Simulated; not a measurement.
# O_i (4-fold void) (0) in a 80-atom cell of Ga2O3 (R-3c), part 2 of 2

Aim: the structure, spin and electronic states of O_i (4-fold void) in Ga2O3 (R-3c) with charge 0. The model is a cell of 80 host atoms with 1 O put in.

Plane-wave PAW DFT, PBEsol; relaxation and single points of a defect supercell.

So far: The starting structure; Relaxation, PBEsol.

### 3. Levels and charges at this geometry

Level of this step: plane-wave PAW DFT, PBEsol; single point of a neutral defect supercell on the structure relaxed with PBEsol; PAW set soft_1.

The relaxed structure is kept and the sampling changed to a 2×2×2 shifted mesh. This run also reports how far each state near the gap is spread, and the spin density at the nuclei.

The sampling is now a 2×2×2 shifted mesh.

The input, q0_M2.point/input.yaml:

```yaml
crystal:
  checkpoint: "../q0_M2.relax.run"
  host: checkpoint
basis:
  ecutwfc: 420
  xc_grid: 2
hamiltonian:
  xc: pbesol
  pseudopotentials: { kind: paw, paw: { folder: soft_1 }, xc_functional: pbe }
kpoints:
  mp_grid: { grid: [2, 2, 2], shift: [0.5, 0.5, 0.5] }
magnetization:
  spin_polarized: true
  initial_magnetization: 2
  spin_locking: { lock_magnetization: hard }
scf:
  occupations: { method: fermi_dirac, width: 0.01 }
  max_iter: 60
output:
  forces: true
  eigenvalues: true
  charged_corrections:
    epsilon: [4.48, 4.48, 4.34]
    static_epsilon: [13.08, 13.08, 18.82]
    defect_position: [0.043095, 0.488884, 0.447135]
  eigenstates: { localisation: true }
  populations: true
  efg: {}
  band_densities: [{ bands: [v1, v1] }, { bands: [c1, c1] }]
  write_density: true
  write_potential: true
  volumetric_format: npy
checkpoint:
  read: "../q0_M2.relax.run"
  write: "../q0_M2.point.run"
  compress: false
  write_wavefunctions: false
  write_every: 100000
```

Run with:

```console
dft run input.yaml --threads 4 --pin off --max-ram 15073MiB --backend cpu --events-out ev --progress --plain --runs-dir out
```

Numbers of over 12 decimals in the logs are rounded to 6 here.

What it wrote:

```text
[...]
crystal.checkpoint: the structure is that of <dir>, a `relax` run, at its step 8: its result, under pbesol at a charge of 0 e; 81 atoms read, 0 with a starting moment; crystal.structure_sha256 for this input is
[...]
Crystal: 81 atoms, lattice volume = 776.784 Å³
Basis set: ecut = 420 eV, 15215 PW (Γ), exchange–correlation on 144×144×144 points (8 copies of the dense FFT grid, shifted against one another)
Bands: 437, of which v1, the nominal top of the filled ones, is band 355 counted from 1 (354 counted from 0)
Symmetry: 1 space group operations
[...]
k-points: 4 of 8 (time reversal used)
[...]
Stability of the state it starts from, as read at its close in the collinear treatment: not read negative (Ritz values of 1 − χ₀K, real part plus size of imaginary part, from 0.95 to 1.1, by its mixing steps under no symmetry); [...]
Starting moments: Σ|m| = 2 μB on 81 of 81 sites; this step starts from the density that it was given
[...]
iter 1 solved again at ethr=7.41e-7 eV; its pass at ethr=3.10e-3 eV (dr2=5.26e-3 eV) is discarded
[...]
SCF iter   7: F=-147288.049712 eV  HF=-147288.049712 eV  |F-HF|=2.65e-8  |Δ(HF+E_count)|=   9.07e-8  Δρ=2.05e-6 (↑1.52e-6 ↓2.05e-6)  dr2=8.73e-8  dr2_m=3.92e-9  M=2.000 μB ∫|m|=2.160 μB  ethr=1.41e-11  ⟨swp⟩=8.0  Hψ=22348  notcnv=0
SCF 1 converged in 7 iterations: F = -147288.049712 eV  dr2 = 8.73e-8
[...]
SCF converged after 7 iterations
[...]
Magnetization: 2.0000 μB (356.0000 up, 354.0000 down)
Absolute magnetization: 2.1598 μB (∫|ρ↑−ρ↓|, with the PAW one-centre terms)
[...]
Per-site moments (μB) at R_I (Å): [(0.00130679, 0.789450), (-0.000403097, 0.795497), (-4.508506850515981e-5, 0.794750), [... 78 left out ...]
Free energy (F): -147288.049712 eV
[...]
Internal energy: -147288.049712 eV  (E = F + TS)
E sigma→0 (E₀):  -147288.049712 eV
Fermi energy:    10.360368 (↑ 10.866891, ↓ 10.360368) eV
[...]
--- Forces (eV/Å), atoms counted from 1 ---
  atom   1  Ga    -0.00779112     0.00234294    -0.01610206
  atom   2  Ga    -0.00142445     0.01082121     0.01223763
  [... 5 atoms left out ...]
  atom   8  O     -0.01866703    -0.02541526    -0.01806103
  [... 8 atoms left out ...]
  atom  17  O     -0.03616948     0.00215099     0.01648013
  [... 8 atoms left out ...]
  atom  26  O      0.00847810    -0.02708570     0.02048099
  [... 6 atoms left out ...]
  atom  33  Ga     0.01361760    -0.00380322     0.00559539
  [... 7 atoms left out ...]
  atom  41  Ga    -0.00446964     0.00181504    -0.00298663
  [... 18 atoms left out ...]
  atom  60  O     -0.01715211     0.02204262    -0.01548089
  [... 8 atoms left out ...]
  atom  69  O      0.03134631    -0.00223133    -0.01473595
  [... 5 atoms left out ...]
  atom  75  O      0.02377321     0.02226647     0.01807086
  [... 5 atoms left out ...]
  atom  81  O      0.00246637    -0.00146298    -0.00701560
  max |Σ_I F_I| component: 7.76e-6 eV/Å
--- PAW observables at the nuclei: V_zz in 10²¹ V/m², potentials from the cell's mean, atoms counted from 1 ---
  [... 2 lines on atoms farther from the defect left out ...]
  atom   2  Ga V_zz =    -1.926178   η = 0.9412   by run symmetry: allowed
            electrostatic potential = -4134.750945 V   contact ρ = 191120.787030 e/Å³   contact ρ_s (e/Å³): all electrons -0.063296, valence -0.062210
  [... 10 lines on atoms farther from the defect left out ...]
  atom   8  O  V_zz =    +3.677624   η = 0.8373   by run symmetry: allowed
[...]
atom  17  O  V_zz =    +3.571955   η = 0.6651   by run symmetry: allowed
[...]
atom  26  O  V_zz =    +3.533360   η = 0.6611   by run symmetry: allowed
[...]
atom  33  Ga V_zz =    -3.926246   η = 0.0159   by run symmetry: allowed
[...]
atom  41  Ga V_zz =    -2.597664   η = 0.0097   by run symmetry: allowed
[...]
atom  60  O  V_zz =    +3.609428   η = 0.8268   by run symmetry: allowed
[...]
atom  69  O  V_zz =    +3.639802   η = 0.8298   by run symmetry: allowed
[...]
atom  75  O  V_zz =    +3.620745   η = 0.6705   by run symmetry: allowed
[...]
atom  81  O  V_zz =   -11.486942   η = 0.0039   by run symmetry: allowed
[...]
--- Band table (eV; the first three rows and the last of 8) ---
[...]
[... further k-points left out ...]
--- Löwdin populations: 81 sites ---
  site symbol       q [e]    m [muB]
     0     Ga     11.9787     0.0010
     1     Ga     11.9810    -0.0045
  [... 5 atoms left out ...]
     7      O      6.6119     0.1148
  [... 8 atoms left out ...]
    16      O      6.6065     0.1380
  [... 8 atoms left out ...]
    25      O      6.6061     0.1393
  [... 6 atoms left out ...]
    32     Ga     11.9795    -0.0240
  [... 7 atoms left out ...]
    40     Ga     11.9813    -0.0219
  [... 18 atoms left out ...]
    59      O      6.6106     0.1191
  [... 8 atoms left out ...]
    68      O      6.6109     0.1183
  [... 5 atoms left out ...]
    74      O      6.6077     0.1339
  [... 5 atoms left out ...]
    80      O      6.2216     1.2209
  spilling = 0.002475 (of n_electrons = 710.000000)
--- Band densities, each state counted as filled ---
  window                                       electrons  max residual (eV)  cut levels
  bands: [v1, v1]                    1.000000 + 1.000000             7.6e-5           0
  bands: [c1, c1]                    1.000000 + 1.000000             8.2e-5           0
```

It took 5 min on 4 threads of Arm Neoverse V2, shared host; peak memory 6.4 GiB; 18 min of CPU time.

Under PBEsol at a 2×2×2 shifted mesh the largest force component on this structure is 0.04 eV/Å.

States next to the filling edge at the first k-point, on the run's own zero (eigenstates.tsv). The participation number counts the atoms that a state is spread over, of 81; bands count from 0.

| spin | band | energy (eV) | occupation | participation | largest share on | share |
| --- | --- | --- | --- | --- | --- | --- |
| down | 348 | 8.877 | 1.00 | 36.1 | O8 | 0.06 |
| down | 349 | 8.879 | 1.00 | 35.6 | O77 | 0.05 |
| down | 350 | 8.882 | 1.00 | 44.1 | O49 | 0.04 |
| down | 351 | 8.899 | 1.00 | 40.3 | O20 | 0.04 |
| down | 352 | 8.903 | 1.00 | 39.0 | O66 | 0.05 |
| down | 353 | 9.866 | 1.00 | 7.9 | O81 | 0.29 |
| down | 354 | 10.815 | 0.00 | 3.1 | O81 | 0.54 |
| down | 355 | 10.826 | 0.00 | 3.1 | O81 | 0.54 |
| down | 356 | 12.282 | 0.00 | 79.8 | Ga34 | 0.01 |
| down | 357 | 14.126 | 0.00 | 80.2 | O7 | 0.01 |
| down | 358 | 15.181 | 0.00 | 66.7 | Ga14 | 0.03 |
| up | 350 | 8.848 | 1.00 | 43.8 | O48 | 0.04 |
| up | 351 | 8.879 | 1.00 | 37.8 | O9 | 0.06 |
| up | 352 | 8.881 | 1.00 | 37.9 | O25 | 0.06 |
| up | 353 | 9.366 | 1.00 | 10.6 | O81 | 0.23 |
| up | 354 | 9.451 | 1.00 | 7.4 | O81 | 0.28 |
| up | 355 | 9.457 | 1.00 | 7.4 | O81 | 0.28 |
| up | 356 | 12.265 | 0.00 | 79.8 | Ga34 | 0.01 |
| up | 357 | 14.106 | 0.00 | 80.2 | O79 | 0.01 |
| up | 358 | 15.161 | 0.00 | 66.6 | Ga14 | 0.03 |
| up | 359 | 15.163 | 0.00 | 66.6 | Ga52 | 0.03 |
| up | 360 | 15.171 | 0.00 | 45.4 | Ga41 | 0.07 |

Under PBEsol at the first k-point of a 2×2×2 shifted mesh, the highest filled state is spin down, spread over 8 of 81 atoms, and the lowest empty one, 0.95 eV above it, is spin down, spread over 3 of 81 atoms.

Valence electrons by atom (Löwdin), nearest atoms first, with the excess over far atoms of the same element, which can also hold differences between inequivalent host sites (the log counts sites from 0):

| atom | distance from the centre (Å) | electrons | excess |
| --- | --- | --- | --- |
| O81 | 0.52 | 6.222 | -0.423 |
| Ga41 | 1.82 | 11.981 | 0.004 |
| O8 | 1.97 | 6.612 | -0.032 |
| O26 | 1.98 | 6.606 | -0.038 |
| O69 | 1.98 | 6.611 | -0.033 |
| Ga33 | 2.21 | 11.980 | 0.002 |
| Ga2 | 2.50 | 11.981 | 0.004 |
| O17 | 2.56 | 6.607 | -0.038 |

The largest moments in the atoms' spheres: O81 1.07, O26 0.12, O17 0.12, O75 0.12, O60 0.11, O69 0.11 μB.

Isotropic hyperfine couplings from the contact spin densities (Fermi contact term with core polarisation, no dipolar part), the largest:

| atom | isotope | distance from the centre (Å) | contact spin density (e/Å³) | A (MHz) |
| --- | --- | --- | --- | --- |
| Ga33 | 69Ga | 2.21 | -0.747 | -59.5 |
| Ga41 | 69Ga | 1.82 | -0.634 | -50.6 |
| O81 | 17O | 0.52 | 0.330 | -14.8 |
| O26 | 17O | 1.98 | 0.198 | -8.9 |
| O17 | 17O | 2.56 | 0.194 | -8.7 |
| O75 | 17O | 2.58 | 0.185 | -8.3 |
| O60 | 17O | 2.56 | 0.164 | -7.4 |
| O69 | 17O | 1.98 | 0.161 | -7.2 |
| O8 | 17O | 1.97 | 0.153 | -6.9 |
| Ga24 | 69Ga | 2.59 | -0.0728 | -5.8 |

Spin density in the bc plane at fractional x = 0.043, through the centre, with atoms of Ga and O within 0.45 Å of it.

Values in units of 1e-1 e/Å³, 13 rows by 16 columns, each cell a mean:
```
 0.0  0.0  0.0  0.0  0.0  0.0  0.0  0.0  0.0  0.0  0.0  0.0  0.0  0.0  0.0  0.0
 0.0  0.0  0.0  0.0  0.1  0.1  0.0  0.0  0.0  0.0  0.0  0.0  0.0  0.0  0.0  0.0
 0.0  0.0  0.0  0.0  0.2  1.1  0.2  0.0  0.0  0.0  0.0  0.0  0.0  0.0  0.0  0.0
 0.0  0.0  0.0  0.0  0.0  1.1  1.1  0.0  0.0  0.0  0.0  0.0  0.0  0.0  0.0  0.0
 0.0  0.0  0.0  0.0  0.0  0.1  0.4  0.1  0.0  0.0  0.0  0.0  0.0  0.0  0.0  0.0
 0.0  0.0  0.0  0.0  0.0  0.0  0.8  1.3 -0.1  0.0  0.0  0.0  0.0  0.0  0.0  0.0
 0.0  0.0  0.0  0.0  0.0  0.1  0.6  7.9  4.1  0.1  0.0  0.0  0.0  0.0  0.0  0.0
 0.0  0.0  0.0  0.0  0.0  0.0  0.0  0.6  2.9  0.7  0.0  0.0  0.0  0.0  0.0  0.0
 0.0  0.0  0.0  0.0  0.0  0.0  0.0  0.0  0.0  0.0  0.0  0.0  0.0  0.0  0.0  0.0
 0.0  0.0  0.0  0.0  0.0  0.0  0.0  0.0  0.0  0.2  0.1  0.0  0.0  0.0  0.0  0.0
 0.0  0.0  0.0  0.0  0.0  0.0  0.0  0.0  0.0  0.0  0.0  0.0  0.0  0.0  0.0  0.0
 0.0  0.0  0.0  0.0  0.0  0.0  0.0  0.0  0.0  0.0  0.0  0.0  0.0  0.0  0.0  0.0
 0.0  0.0  0.0  0.0  0.0  0.0  0.0  0.0  0.0  0.0  0.0  0.0  0.0  0.0  0.0  0.0
```
Columns run along b (10.7 Å), rows up along c (10.7 Å). Atoms in or near the plane, at fractional coordinates: Ga at (0.07, 0.07), O at (0.38, 0.22), Ga at (0.07, 0.57), O at (0.36, 0.74), Ga at (0.57, 0.07), O at (0.87, 0.22), Ga at (0.57, 0.57), O at (0.87, 0.72), O at (0.50, 0.50).

Valence density in the bc plane at fractional x = 0.043, through the centre, with atoms of Ga and O within 0.45 Å of it. It is the smooth field of the valence electrons, not physical close to the nuclei.

Ten steps, logarithmic in the rise over the least value, from '0' (0 e/Å³) to '9' (17 e/Å³), each cell a mean:
```
000111113443100001121113443100
000000001233210000000001233210
000000000122210000000000122210
121100012221111121100001111111
234321123553211234321112332111
135542124676421135542113566421
124543212577631124443212578642
222332111246542222332111257653
466321110012322366421111123443
489831111001222379842111100112
258852222211344358962223310000
013542223322356643442224431000
001111112332246653111113443100
000000001222224543100001233210
000000000122211221100000122210
121100001111111111100001111111
234321112343111123211012343111
135542113566421124432113566421
123443212478642123443212478642
222332111256653222333211256653
466421111113443466422111123433
389841111100112489841111100112
158852223310000259962223210000
013542224432000014542224431000
```
Columns run along b (10.7 Å), rows up along c (10.7 Å). Atoms in or near the plane, at fractional coordinates: Ga at (0.07, 0.07), O at (0.38, 0.22), Ga at (0.07, 0.57), O at (0.36, 0.74), Ga at (0.57, 0.07), O at (0.87, 0.22), Ga at (0.57, 0.57), O at (0.87, 0.72), O at (0.50, 0.50).

Electrostatic potential energy in the bc plane at fractional x = 0.043, through the centre, with atoms of Ga and O within 0.45 Å of it. With pseudopotentials it is smooth inside the atoms' cores, unlike the true potential.

Values in eV, 13 rows by 16 columns, each cell a mean:
```
 14  11   8  11  10   4   9  13  14  11   7  10  10   4   9  14
 14  15  14  14  13   8   3   9  14  15  14  14  13   8   3   9
 11   3  10  11   6  -8   5  10  11   3  10  11  11   1   7  10
  9   0   2   8   6 -17 -18   8   8   0   2   8   7 -19 -17   7
  8  10   8  12  12  11   4   6   8  11   7  12  11   9  -4   2
  9  24  10  10  13  14  12   3   7  23  11   9  11  14  15  12
 11   7   4   8   9  10  10 -18 -13   6   4   8   6   4  13  14
 15  14  13  13  12   6   5   7   0  12  13  13  12   6   5  11
 13  12  13  13  13  10   6   8  13  14  13  13  14  11   6   8
 11  -5   3   9   8 -16  -4  11  12   2   5   9   7 -16  -4  11
  4   5   7  10   9  -5 -19   2   4   4   5   9   9  -5 -19   2
 13  21   7  12  13  14  12   8  12  20   7  12  13  14  12   8
  8  14   8   7   7  10  15  14   8  15   9   7   7  10  15  14
```
Columns run along b (10.7 Å; values clipped at the 3rd and 97th percentile), rows up along c (10.7 Å). Atoms in or near the plane, at fractional coordinates: Ga at (0.07, 0.07), O at (0.38, 0.22), Ga at (0.07, 0.57), O at (0.36, 0.74), Ga at (0.57, 0.07), O at (0.87, 0.22), Ga at (0.57, 0.57), O at (0.87, 0.72), O at (0.50, 0.50).

### 4. What came out

| Property | Result |
| --- | --- |
| charge | 0 |
| total moment | 2.00 μB, locked in the input |
| energy over the lowest state of this charge, uncorrected | 1.52 eV |
| energy gained in the first finished relaxation of this state as set up | 4.19 eV, from the start as set up |
| largest displacement from the places given at the start | 0.52 Å |
| neighbours of O81 | Ga 1.94, Ga 1.97, O 2.22, O 2.22, O 2.23, O 2.24, O 2.24, O 2.25 Å |
| highest filled state at the first k-point | spin down, spread over 8 of 81 atoms |
| lowest empty state at the first k-point | 0.95 eV above it, spin down, spread over 3 of 81 atoms |
| largest moment in an atom's sphere | 1.07 μB on O81 |
| largest contact hyperfine coupling | -60 MHz (69Ga, Ga33) |

What this shows: At charge 0 the cell relaxes by 4.19 eV from its start (a figure that depends in part on that start) in its first finished relaxation; after the last one (PBEsol) atoms stand up to 0.52 Å from the places given at the start; at the first k-point the highest filled state is spread over 8 of 81 atoms and the lowest empty one lies 0.95 eV above it. place-levels (PBEsol) holds charge 0 at 0 μB (lowest) and 2 μB (1.52 eV over the lowest), and puts (+1/0) at 0.77 eV and (0/−1) at 2.64 eV (no change of the lowest state) above the valence top, with a gap of 2.70 eV. Another run of this charge, with another spin or start, lies 1.52 eV lower under PBEsol at a 2×2×2 shifted mesh, so this is not the ground state. The energy fell by 4.193 eV from the randomly displaced start; against the sites as typed, O81 ends farthest off, by 0.52 Å, once the mean shift is taken out. What this leaves open: PBEsol makes the gap too small and tends to spread out bound carriers.

[Logs are printed without paths, hosts, clocks, repeated set-up lines and the standing remarks that a program may print on its own settings, such as how far it seeks lower states.]

[Hosts, paths, dates, database ids (printed as entryN), source tags and the programs' standing remarks are cut or masked in the printed files.]

[A defect's name tells the site on which it was built; relaxed atoms can leave that site.]

[For some hosts the program warned that the k-mesh of the response run may be too coarse for force constants and the static dielectric constant; such warnings are not shown here.]
